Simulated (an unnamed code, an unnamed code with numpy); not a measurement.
## GaP: Seebeck coefficient, 300 K against p-type doping, fitted and tested on a withheld row

System: GaP, 1 Ga and 1 P in the cell, space group F-43m. Cell as run: a = 3.854, b = 3.854, c = 3.854 Å, angles 60.0, 60.0, 60.0°, 2 atoms. From the study “GaP: band edges, effective masses and transport”.

Method: DFT LDA, scalar-relativistic, plane waves, norm-conserving pseudopotentials (unnamed code). Settings shared by all rows: cutoff 1088.46 eV, Gaussian occupations. The valence top is 3-fold degenerate, so holes have several branches whose masses depend on direction. Spin–orbit coupling, left out here, would split a branch off, which lowers the hole density of states and the p-type Seebeck coefficient. At 300 K and 1e18 cm⁻³ the holes give a Lorenz number of 2.21e-8 V²/K², against 1.86e-8 for one parabolic band: non-parabolic or further bands raise it, and so does an edge that the interpolation resolves poorly, so the value is rough. Semilocal functionals usually give gaps that are too small, and light masses that are too light along with them. Spin–orbit coupling is left out, which can shift and split bands of the heavier elements.

Boltzmann transport in rigid bands with a constant relaxation time, without phonon drag. Mean of the diagonal.

The table, with one value held back:

```
p-type doping (cm⁻³)  Seebeck coefficient, 300 K (μV/K)
            1.000e17                              744.1
            1.000e18                              546.0
            3.000e18                              452.0
            1.000e19                                  ?
            3.000e19                              262.2
            1.000e20                              174.0
            3.000e20                               96.4
            1.000e21                               38.8
```

**Question.** What Seebeck coefficient, 300 K should the row at p-type doping = 1.000e19 cm⁻³ hold? Fit a suitable law to the other rows.

**Law.** For a non-degenerate semiconductor the Seebeck coefficient moves by (k/e) ln 10 = 198 μV/K for each decade of carriers, a straight line in log10 n. Only rows with |S| over 200 μV/K (a picked bound, near the onset of degeneracy) and past any maximum of |S| are used. In symbols, S = c0 + c1 log10 n, with Seebeck coefficient, 300 K in μV/K.

**Fit.** Least squares on 4 rows: the means are 18.2385 for log10 n and 501.075 for the value; the sums about the means are Sxx = 3.18153 and Sxy = -619.252. So c1 = Sxy/Sxx = -194.64 and c0 = 501.075 − c1 × 18.2385 = 4051.01.

```
p-type doping (cm⁻³)  log10 n  computed     fit  computed − fit
            1.000e17       17     744.1  742.13            1.97
            1.000e18       18     546.0  547.49           -1.49
            3.000e18   18.477     452.0  454.65           -2.65
            3.000e19   19.477     262.2  260.01            2.19
```

The slope is -195 μV/K a decade, 98 % of the non-degenerate 198.

**Prediction.** At p-type doping = 1.000e19 cm⁻³, log10 n = 19, so the law predicts 352.85 μV/K. The computed value is 350.6 μV/K, 2.25 below the prediction (0.6 % of it). The row lies between fitted rows, so this is an interpolation. The miss is about equal to the rms residual of the fit, 2.12.

Wall times in the study that this comes from, which may hold more runs than are used here (unnamed code, LDA, GaP, 2 atoms, cutoff 1088.5 eV), all on 4 threads of Arm Neoverse V2, shared host:

| run | k-mesh | dense mesh | runs | wall time |
| --- | --- | --- | --- | --- |
| SCF | 6×6×6 | – | 1 | 0.81 s |
| SCF | 8×8×8 | – | 1 | 2.1 s |
| SCF, dense-mesh levels and bands, from a saved state | 8×8×8 | 16×16×16 | 1 | 8.6 s |
| SCF and states at listed k-points, from a saved state | 8×8×8 | – | 3 | 2.3 to 11 s each |

[Launcher and loader lines and one remark on files are left out of these logs.]

[Logs are printed without paths, hosts, clocks, repeated set-up lines and the standing remarks that a program may print on its own settings, such as how far it seeks lower states.]

[Hosts, paths, dates, database ids (printed as entryN), source tags and the programs' standing remarks are cut or masked in the printed files.]
